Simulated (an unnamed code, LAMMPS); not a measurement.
## Zn2+ FSI- in a fluorinated ether (TTE) and diethyl carbonate and ethyl methyl carbonate, from a frame at 300 K (100 atoms): geometry optimisation

How does Zn2+ FSI- in a fluorinated ether (TTE) and diethyl carbonate and ethyl methyl carbonate, from a frame at 300 K (100 atoms) relax, and what do bonds, charges and levels look like afterwards?

Calculated with the unnamed code; Kohn-Sham DFT, PBE+D3(BJ), PAW (set soft_2), plane waves.

## 1. Starting point

The cell holds 100 atoms: 12 F, 22 C, 21 O, 38 H, 2 N, 4 S and 1 Zn. Cell: a = 10.849 Å, b = 10.849 Å, c = 10.849 Å, α = 90.0°, β = 90.0°, γ = 90.0°. 1 a fluorinated ether (TTE), 1 diethyl carbonate, 3 ethyl methyl carbonate, 1 Zn2+, 2 FSI- placed at random, at 1.42 g/cm³; overlaps pushed apart, then 10 ps at 550 K with divalent ions of Li, Roberts, Chakravorty and Merz (J. Chem. Theory Comput. 9, 2733 (2013)); MMFF94 bonds, angles, torsions, charges and radii (Halgren, J. Comput. Chem. 17, 490 (1996)) in harmonic and 12-6 forms; charges of ions scaled by 0.8. Snapshot after 30 ps at 300 K and fixed volume.

What the set-up can't give: The network of contacts between molecules at the start is that of the classical potential that made the cell. Only the Γ point is sampled, in a cell whose shortest periodic width is 11 Å.

## 2. Making the structure

A classical potential supplies the starting structure, since it reaches far longer times than DFT.

This step: classical MD, divalent ions of Li, Roberts, Chakravorty and Merz (J. Chem. Theory Comput. 9, 2733 (2013)); MMFF94 bonds, angles, torsions, charges and radii (Halgren, J. Comput. Chem. 17, 490 (1996)) in harmonic and 12-6 forms; charges of ions scaled by 0.8 (LAMMPS 22 Jul 2025 - Update 4).

Contents of in.lmp:

```
# Zn2+ FSI- in a fluorinated ether (TTE) and diethyl carbonate and ethyl methyl carbonate
units real
atom_style full
boundary p p p
bond_style harmonic
angle_style harmonic
dihedral_style opls
improper_style harmonic
special_bonds lj 0 0 0.5 coul 0 0 0.75
read_data data.lmp
neigh_modify delay 0 every 1 check yes one 4000
comm_modify cutoff 12.0
timestep 0.5
thermo_style custom step time temp pe press density
thermo_modify norm yes
# push overlapping molecules apart
pair_style soft 2.6
pair_coeff * * 0.0
variable a equal ramp(1,60)
fix ad all adapt 1 pair soft a * * v_a
velocity all create 550 593083 mom yes dist gaussian
fix lim all nve/limit 0.03
fix lan all langevin 550 550 50 593084 zero yes
thermo 1000
run 3000 post no
unfix ad
pair_style lj/cut/coul/long 9.0
pair_modify mix arithmetic tail yes
pair_coeff 1 1 0.0801 2.5590   # F
pair_coeff 2 2 0.0678 3.3680   # C
pair_coeff 3 3 0.0763 3.0430   # O
pair_coeff 4 4 0.0216 2.5400   # H
pair_coeff 5 5 0.0678 3.4070   # C
pair_coeff 6 6 0.0763 2.9870   # O
# [... 22 lines left out ...]
compute msd all msd com yes
thermo 7500
fix md all nvt temp 300 300 100
run 30000 post no
print "== T300: mean square displacement over the hold $(c_msd[4]:%.2f) A^2"
unfix md
uncompute msd
write_dump all custom T300.dump id type xs ys zs modify sort id
```

Run with:

```sh
> lmp -in in.lmp -log none -nocite
```

Numbers of over 12 decimals in the logs are rounded to 6 here.

Log:

```text
LAMMPS (22 Jul 2025 - Update 4)
Reading data file ...
  orthogonal box = (0 0 0) to (10.84907 10.84907 10.84907)
  100 atoms
  orthogonal box = (0 0 0) to (10.84907 10.84907 10.84907)
  92 bonds
  155 angles
  130 dihedrals
  4 impropers
   Step          Time           Temp          PotEng         Press         Density
         0   0              550            0.34372319    -2175.6804      1.4149993
      1000   500            568.16985      1.6615798      7427.6472      1.4149993
      2000   1000           559.38789      1.7005515      14497.601      1.4149993
      3000   1500           503.71668      1.6358382      13482.688      1.4149993
PPPM initialization ...
  G vector (1/distance) = 0.28950911
  grid = 6 6 6
  estimated relative force accuracy = 5.2451556e-05
   Step          Time           Temp          PotEng         Press         Density
[... 14 lines left out ...]
      2000   1000           433.42858     -3.2105401      116.25708      1.4149993
   Step          Time           Temp          PotEng         Press         Density
      2000   1000           433.42858     -3.2105401      116.25708      1.4149993
[... 5 lines left out ...]
   Step          Time           Temp          PotEng         Press         Density
[... 4 lines left out ...]
   Step          Time           Temp          PotEng         Press         Density
[... 2 lines left out ...]
     30000   29000          303.56248     -4.4063998      635.83248      1.4149993
     37500   36500          298.99409     -4.3444983      6588.8219      1.4149993
     45000   44000          290.1221      -4.4382759      3646.9206      1.4149993
     47000   46000          280.24726     -4.4414916      3891.1833      1.4149993
== T300: mean square displacement over the hold 5.61 A^2
```

The input also reads data.lmp (atoms, bonds and types; not printed here).

## 3. Single point at the start

A single point comes first, to see the forces before anything moves.

Contents of input.yaml:

```yaml
crystal:
  lattice:
    - [10.84907, 0.0, 0.0]
    - [0.0, 10.84907, 0.0]
    - [0.0, 0.0, 10.84907]
  atoms:
    - { symbol: F, position: [0.03863, 0.31554, 0.93179] }
    - { symbol: C, position: [0.94282, 0.241, 0.96736] }
    - { symbol: F, position: [0.97058, 0.21597, 0.08394] }
    - { symbol: C, position: [0.94326, 0.11984, 0.88916] }
    - { symbol: F, position: [0.05826, 0.06534, 0.90901] }
    - { symbol: F, position: [0.93424, 0.13867, 0.76944] }
    - { symbol: O, position: [0.84725, 0.04318, 0.93115] }
    - { symbol: C, position: [0.86445, 0.92554, 0.8815] }
    - { symbol: C, position: [0.75052, 0.85245, 0.903] }
    - { symbol: F, position: [0.65447, 0.898, 0.83869] }
    - { symbol: F, position: [0.76941, 0.73753, 0.86553] }
    - { symbol: C, position: [0.71643, 0.86067, 0.04059] }
    - { symbol: F, position: [0.6025, 0.80774, 0.06684] }
    - { symbol: F, position: [0.71632, 0.97424, 0.09722] }
    - { symbol: H, position: [0.85586, 0.28991, 0.96762] }
    - { symbol: H, position: [0.93619, 0.86928, 0.93586] }
    - { symbol: H, position: [0.88327, 0.93088, 0.77823] }
    - { symbol: H, position: [0.77754, 0.80965, 0.09125] }
    - { symbol: C, position: [0.71111, 0.1859, 0.39234] }
    - { symbol: C, position: [0.67236, 0.09507, 0.49404] }
    - { symbol: O, position: [0.71026, 0.14725, 0.60637] }
    - { symbol: C, position: [0.64109, 0.23333, 0.65318] }
    - { symbol: O, position: [0.54391, 0.27333, 0.60761] }
    - { symbol: O, position: [0.70357, 0.27745, 0.75018] }
    - { symbol: C, position: [0.64282, 0.3802, 0.80604] }
    - { symbol: C, position: [0.57219, 0.33466, 0.91756] }
    - { symbol: H, position: [0.6827, 0.28165, 0.41581] }
    - { symbol: H, position: [0.67725, 0.1676, 0.29769] }
    - { symbol: H, position: [0.81212, 0.20104, 0.38344] }
    - { symbol: H, position: [0.70991, 0.00753, 0.47672] }
    - { symbol: H, position: [0.5709, 0.08695, 0.49463] }
    - { symbol: H, position: [0.71304, 0.44938, 0.84254] }
    - { symbol: H, position: [0.58305, 0.42606, 0.74482] }
    - { symbol: H, position: [0.50461, 0.26168, 0.88638] }
    - { symbol: H, position: [0.52246, 0.40938, 0.96285] }
    - { symbol: H, position: [0.63147, 0.28901, 0.98008] }
    - { symbol: C, position: [0.2364, 0.72268, 0.93063] }
    - { symbol: C, position: [0.19237, 0.67592, 0.05147] }
    - { symbol: O, position: [0.25799, 0.56197, 0.05984] }
    - { symbol: C, position: [0.29298, 0.53035, 0.1722] }
    - { symbol: O, position: [0.27655, 0.58719, 0.26853] }
    - { symbol: O, position: [0.36748, 0.42941, 0.16377] }
    - { symbol: C, position: [0.40815, 0.37058, 0.27451] }
    - { symbol: H, position: [0.20779, 0.66776, 0.85709] }
    - { symbol: H, position: [0.33148, 0.73191, 0.923] }
    - { symbol: H, position: [0.18958, 0.80683, 0.91319] }
    - { symbol: H, position: [0.09846, 0.65607, 0.03985] }
    - { symbol: H, position: [0.20393, 0.74201, 0.12182] }
    - { symbol: H, position: [0.49257, 0.32642, 0.24642] }
    - { symbol: H, position: [0.41243, 0.42868, 0.36031] }
    - { symbol: H, position: [0.34856, 0.2954, 0.29486] }
    - { symbol: C, position: [0.28964, 0.05423, 0.67678] }
    - { symbol: C, position: [0.26095, 0.92186, 0.63482] }
    - { symbol: O, position: [0.15047, 0.88388, 0.68942] }
    - { symbol: C, position: [0.08876, 0.78686, 0.62977] }
    - { symbol: O, position: [0.13493, 0.72892, 0.54054] }
    - { symbol: O, position: [0.97511, 0.76595, 0.67518] }
    - { symbol: C, position: [0.9092, 0.67315, 0.60404] }
    - { symbol: H, position: [0.28444, 0.04876, 0.77502] }
    - { symbol: H, position: [0.21413, 0.12107, 0.64574] }
    - { symbol: H, position: [0.38244, 0.08681, 0.64332] }
    - { symbol: H, position: [0.33828, 0.86188, 0.65874] }
    - { symbol: H, position: [0.25038, 0.92475, 0.53705] }
    - { symbol: H, position: [0.8914, 0.70443, 0.51069] }
    - { symbol: H, position: [0.96321, 0.58955, 0.5956] }
    - { symbol: H, position: [0.8258, 0.65162, 0.65411] }
    - { symbol: C, position: [0.61383, 0.75228, 0.41102] }
    - { symbol: C, position: [0.54104, 0.78754, 0.52943] }
    - { symbol: O, position: [0.51739, 0.68019, 0.60546] }
    - { symbol: C, position: [0.4133, 0.61832, 0.59233] }
    - { symbol: O, position: [0.33717, 0.63326, 0.51029] }
    - { symbol: O, position: [0.40943, 0.54111, 0.68553] }
    - { symbol: C, position: [0.30866, 0.45931, 0.67265] }
    - { symbol: H, position: [0.58959, 0.65663, 0.3868] }
    - { symbol: H, position: [0.71586, 0.75841, 0.41569] }
    - { symbol: H, position: [0.59304, 0.80878, 0.33055] }
    - { symbol: H, position: [0.45314, 0.82394, 0.49622] }
    - { symbol: H, position: [0.58748, 0.85582, 0.57886] }
    [... 16 atom lines left out ...]
    - { symbol: F, position: [0.8553, 0.56368, 0.35403] }
    - { symbol: S, position: [0.04485, 0.4077, 0.38794] }
    - { symbol: O, position: [0.14141, 0.49314, 0.43331] }
    - { symbol: O, position: [0.95244, 0.37398, 0.47433] }
    - { symbol: F, position: [0.11196, 0.27977, 0.36536] }
    - { symbol: Zn, position: [0.19413, 0.66507, 0.40352] }
kpoints:
  mp_grid: { grid: [1, 1, 1] }
hamiltonian:
  xc: pbe
  dispersion: d3bj
scf:
  occupations: { method: gaussian, width: 0.05 }
output:
  forces: true
  stress: true
  populations: intrinsic
  dos:
    method: { smearing: { sigma: 0.08 } }
    de: 0.1
    projected: { site_lists: { C: [C], F: [F], H: [H], "N": ["N"], O: [O] } }
  eigenvalues: true
```

Run with:

```sh
> dft run input.yaml --threads 4 --pin off --max-ram 8192MiB --backend cpu --events-out ev --progress --plain --runs-dir out
```

Log:

```text
Engine: dft, aarch64-unknown-linux-gnu
Pseudopotentials: kind: paw
Pseudopotential: F, paw, valence charge 7, recommended cutoff 420 eV (normal), F.paw
Pseudopotential: C, paw, valence charge 4, recommended cutoff 420 eV (normal), C.paw
Pseudopotential: O, paw, valence charge 6, recommended cutoff 420 eV (normal), O.paw
Pseudopotential: H, paw, valence charge 1, recommended cutoff 420 eV (normal), H.paw
Pseudopotential: N, paw, valence charge 5, recommended cutoff 420 eV (normal), N.paw
Pseudopotential: S, paw, valence charge 6, recommended cutoff 420 eV (normal), S.paw
Pseudopotential: Zn, paw, valence charge 12, recommended cutoff 420 eV (normal), Zn.paw
[... 5 lines on functional and potentials left out ...]
Crystal: 100 atoms, lattice volume = 1276.961 Å³
Basis set: ecut = 420 eV, 24885 PW (Γ), exchange–correlation on 150×150×150 points (8 copies of the dense FFT grid, shifted against one another)
Bands: 291, of which v1, the nominal top of the filled ones, is band 191 counted from 1 (190 counted from 0)
Symmetry: 1 space group operations
Space group: P1 (ITA 1), of the structure as read, at distance tolerance 1.1e-4 Å
k-points: 1
[... 15 lines on functional and potentials left out ...]
Initial density: superposition of atomic densities (neutral atoms: chi_scale 0, normalization atom), corrected by the library's trained network
Initial wavefunctions: pseudopotential atomic-orbital guess
Functional: x = pbe(κ = 0.804, μ = 0.219515), c = pbe(β = 0.066725)
SCF iter   1: F=—  HF=-35421.202449 eV  |F-HF|=—  |Δ(HF+E_count)|=         —  Δρ=5.34e-3  dr2=6.06e-1  ethr=1.77e-3  ⟨swp⟩=5.0  Hψ=1262  notcnv=0  defer=82
preconditioner: auto → Resta (q_TF=auto, 2.231 Å⁻¹)  ε∞=2.5  [insulator: Δε(μ)=4.192 eV  Ē_g=16.346 eV  σ=0.050 eV  W_gap=1.00  n_scr=250 (ndim 8)  ℏωp=19.8 eV  f_vac=0.344  D(μ)=0.00/eV (n_scr^D=0)  ε∞_Penn≈2.5]
SCF iter   2: F=—  HF=-35421.030750 eV  |F-HF|=—  |Δ(HF+E_count)|=   1.72e-1  Δρ=2.81e-3  dr2=1.42e-1  ethr=1.59e-4  ⟨swp⟩=3.0  Hψ=422  notcnv=0  defer=95
SCF iter   3: F=—  HF=-35421.007336 eV  |F-HF|=—  |Δ(HF+E_count)|=   2.34e-2  Δρ=1.76e-3  dr2=5.41e-2  ethr=3.73e-5  ⟨swp⟩=2.0  Hψ=388  notcnv=0  defer=95
SCF iter   4: F=—  HF=-35420.992970 eV  |F-HF|=—  |Δ(HF+E_count)|=   1.44e-2  Δρ=5.64e-4  dr2=6.90e-3  ethr=1.42e-5  ⟨swp⟩=2.0  Hψ=458  notcnv=0  defer=95
SCF iter   5: F=—  HF=-35420.991056 eV  |F-HF|=—  |Δ(HF+E_count)|=   1.91e-3  Δρ=3.75e-4  dr2=1.68e-3  ethr=1.81e-6  ⟨swp⟩=2.0  Hψ=374  notcnv=0  defer=95
SCF iter   6: F=—  HF=-35420.990689 eV  |F-HF|=—  |Δ(HF+E_count)|=   3.67e-4  Δρ=1.20e-4  dr2=2.02e-4  ethr=4.39e-7  ⟨swp⟩=2.0  Hψ=387  notcnv=0  defer=95
SCF iter   7: F=—  HF=-35420.990697 eV  |F-HF|=—  |Δ(HF+E_count)|=   8.37e-6  Δρ=4.82e-5  dr2=2.93e-5  ethr=5.30e-8  ⟨swp⟩=2.0  Hψ=362  notcnv=0  defer=95
SCF iter   8: F=—  HF=-35420.989517 eV  |F-HF|=—  |Δ(HF+E_count)|=   1.18e-3  Δρ=2.06e-5  dr2=4.95e-6  ethr=7.67e-9  ⟨swp⟩=2.0  Hψ=387  notcnv=0  defer=95
SCF iter   9: F=—  HF=-35420.989517 eV  |F-HF|=—  |Δ(HF+E_count)|=   2.32e-7  Δρ=6.32e-6  dr2=5.77e-7  ethr=1.29e-9  ⟨swp⟩=2.0  Hψ=360  notcnv=0  defer=95
SCF iter  10: F=—  HF=-35420.989517 eV  |F-HF|=—  |Δ(HF+E_count)|=   3.36e-8  Δρ=3.43e-6  dr2=1.34e-7  ethr=1.51e-10  ⟨swp⟩=2.0  Hψ=383  notcnv=0  defer=95
SCF iter  11: F=-35420.989517 eV  HF=-35420.989517 eV  |F-HF|=5.81e-9  |Δ(HF+E_count)|=   3.30e-8  Δρ=9.73e-7  dr2=1.33e-8  ethr=2.62e-11  ⟨swp⟩=15.0  Hψ=1814  notcnv=0
SCF 1 converged in 11 iterations: F = -35420.989517 eV  dr2 = 1.33e-8
  greatest PAW one-centre occupation: 0.993 electrons in one spin orbital (limit 2), on the Zn atom at site 99 (counted from 0), in its partial waves of l = 2
SCF converged after 11 iterations
Free energy (F): -35420.989517 eV
Harris-Foulkes:  -35420.989517 eV  (|F-HF|=5.81e-9)
Internal energy: -35420.989517 eV  (E = F + TS)
E sigma→0 (E₀):  -35420.989517 eV
Fermi energy:    1.141544 eV
--- Per-component energies (eV) ---
  E_band       = -3555.814871
  E_kinetic    = 9569.039144
  E_local      = -44957.789786  (includes V_loc(G=0)·N_el)
  E_nonlocal   = 3373.025314
  E_hartree    = 18075.134556
  E_xc         = -4537.998760
  E_vxc        = -5491.493763  (∫ρ·V_xc dr)
  E_paw        = -12433.221749  (= ΣΔE_a)
  E_vpaw       = -2198.888877  (= ΣTr[D̂ρ^β])
  E_aug_tail   = 0.023527  (compensation charges beyond the density's cutoff)
  E_ewald      = -4503.891501
  E_disp       = -5.310262  (pairwise vdW)
  E_smearing   = -0.000000  (= −TS)
  E_closure    = -0.000000  (closes the sum)
  Σ components = -35420.989517   (vs F -35420.989517, Δ=0.00e0)
--- Forces (eV/Å), atoms counted from 1 ---
  atom   1  F     -0.27317720     0.23727988    -1.03262371
  atom   2  C      0.75904625     0.09573066    -0.20617074
  atom   3  F     -0.17023421    -0.82685767     1.15430872
  atom   4  C      0.02087944    -0.44803877     1.85119587
  atom   5  F     -0.51524548     0.13091830    -0.08412580
  atom   6  F      0.08024795     0.49309737    -1.09103792
  atom   7  O      1.65243130     1.62462369    -0.54297895
  atom   8  C      1.27811007    -1.40220350    -0.66286603
  atom   9  C     -0.76966294     2.13103614     0.89283576
  atom  10  F     -1.06096417     0.42360981    -0.97285052
  atom  11  F      0.05988320    -1.56776194     0.03321711
  atom  12  C     -1.79275869     0.06960419     0.94201281
  atom  13  F      0.00182826     0.20893281    -0.70489487
  atom  14  F     -0.47505080    -0.19648503    -0.79830960
[...]
atom  99  F      0.41528222     0.43132229    -0.38142447
  atom 100  Zn     0.95607439     0.02730816    -2.03796708
  max |Σ_I F_I| component: 6.56e-5 eV/Å
--- Stress (GPa, compression-positive) ---
        2.585116      -0.630207      -0.547834
       -0.630207       2.553022      -0.708867
       -0.547833      -0.708867       2.811319
  P = ⅓ Tr σ = 2.6498 GPa (26.498 kbar)
--- Band table (eV) ---
  k-point 0: bands = ["-27.1085", "-27.0396", "-26.8630", "-26.8052", [... 275 levels ...], "10.1909", "10.2699", "10.3023", "10.3774", "10.4248", "10.4986", "10.5167", "10.5677", "10.6311", "10.7372", "10.7447", "10.8166"]
--- intrinsic populations: 100 sites ---
  site symbol       q [e]
     0      F      7.3042
     1      C      3.5983
     2      F      7.2672
[...]
99     Zn     10.4244
  spilling = 0.000000 (of n_electrons = 382.000000)
```

The job ended after 16 s (4 threads of Arm Neoverse V2, shared host; peak memory 1.5 GiB).

In the SCF lines HF is the Harris–Foulkes energy and dr2 the Hartree energy of the density residual, in eV; the loop may stop once dr2 is under the threshold and the program's other checks hold. Hψ counts applications of the Hamiltonian.

Read from the output:

- free energy: -35420.9895 eV
- free energy per atom: -354.2099 eV/atom
- SCF cycles: 11
- pressure: 2.65 GPa
- r.m.s. force component: 1.103 eV/Å
- longest force: 6.019 eV/Å
- Fermi energy: 1.142 eV
- gap (highest filled to lowest empty level): 4.29 eV

The r.m.s. force component of 1.1 eV/Å and the pressure of 2.6 GPa set the starting point.

Neighbours are counted within 1.34 Å (H-C), 1.85 Å (C-C), 1.73 Å (C-O), 1.62 Å (C-F), 1.88 Å (O-S), 2.48 Å (O-Zn), 1.98 Å (F-S), 2.02 Å (S-N).

Length of the force by element and coordination:

```
element  coordination  atoms  mean length of the force (eV/Å)  spread  least  most
      C           all     22                             1.88   0.801  0.328  3.28
      C             3      4                             1.80   0.243   1.52  2.08
      C             4     18                             1.90   0.876  0.328  3.28
      F           all     12                             1.10   0.319  0.538  1.57
      H           all     38                             1.12   0.680  0.156  3.11
      N           all      2                             2.11   0.854   1.26  2.97
      O           all     21                             1.91    1.20  0.199  6.02
      O             1      6                             1.44   0.274   1.07  1.81
      O             2     15                             2.10    1.37  0.199  6.02
      S           all      4                             4.00    1.19   2.43  5.77
     Zn           all      1                             2.25       0   2.25  2.25
```

(Continued in part 2 of 3.)

[Logs are printed without paths, hosts, clocks, repeated set-up lines and the standing remarks that a program may print on its own settings, such as how far it seeks lower states.]

[Hosts, paths, dates, database ids (printed as entryN), source tags and the programs' standing remarks are cut or masked in the printed files.]

[The MMFF94 radii named for the starting cell were scaled by 0.96; in molecules described by MMFF94, hydrogen bound to N, O or S took a small fixed 12-6 site in their place.]
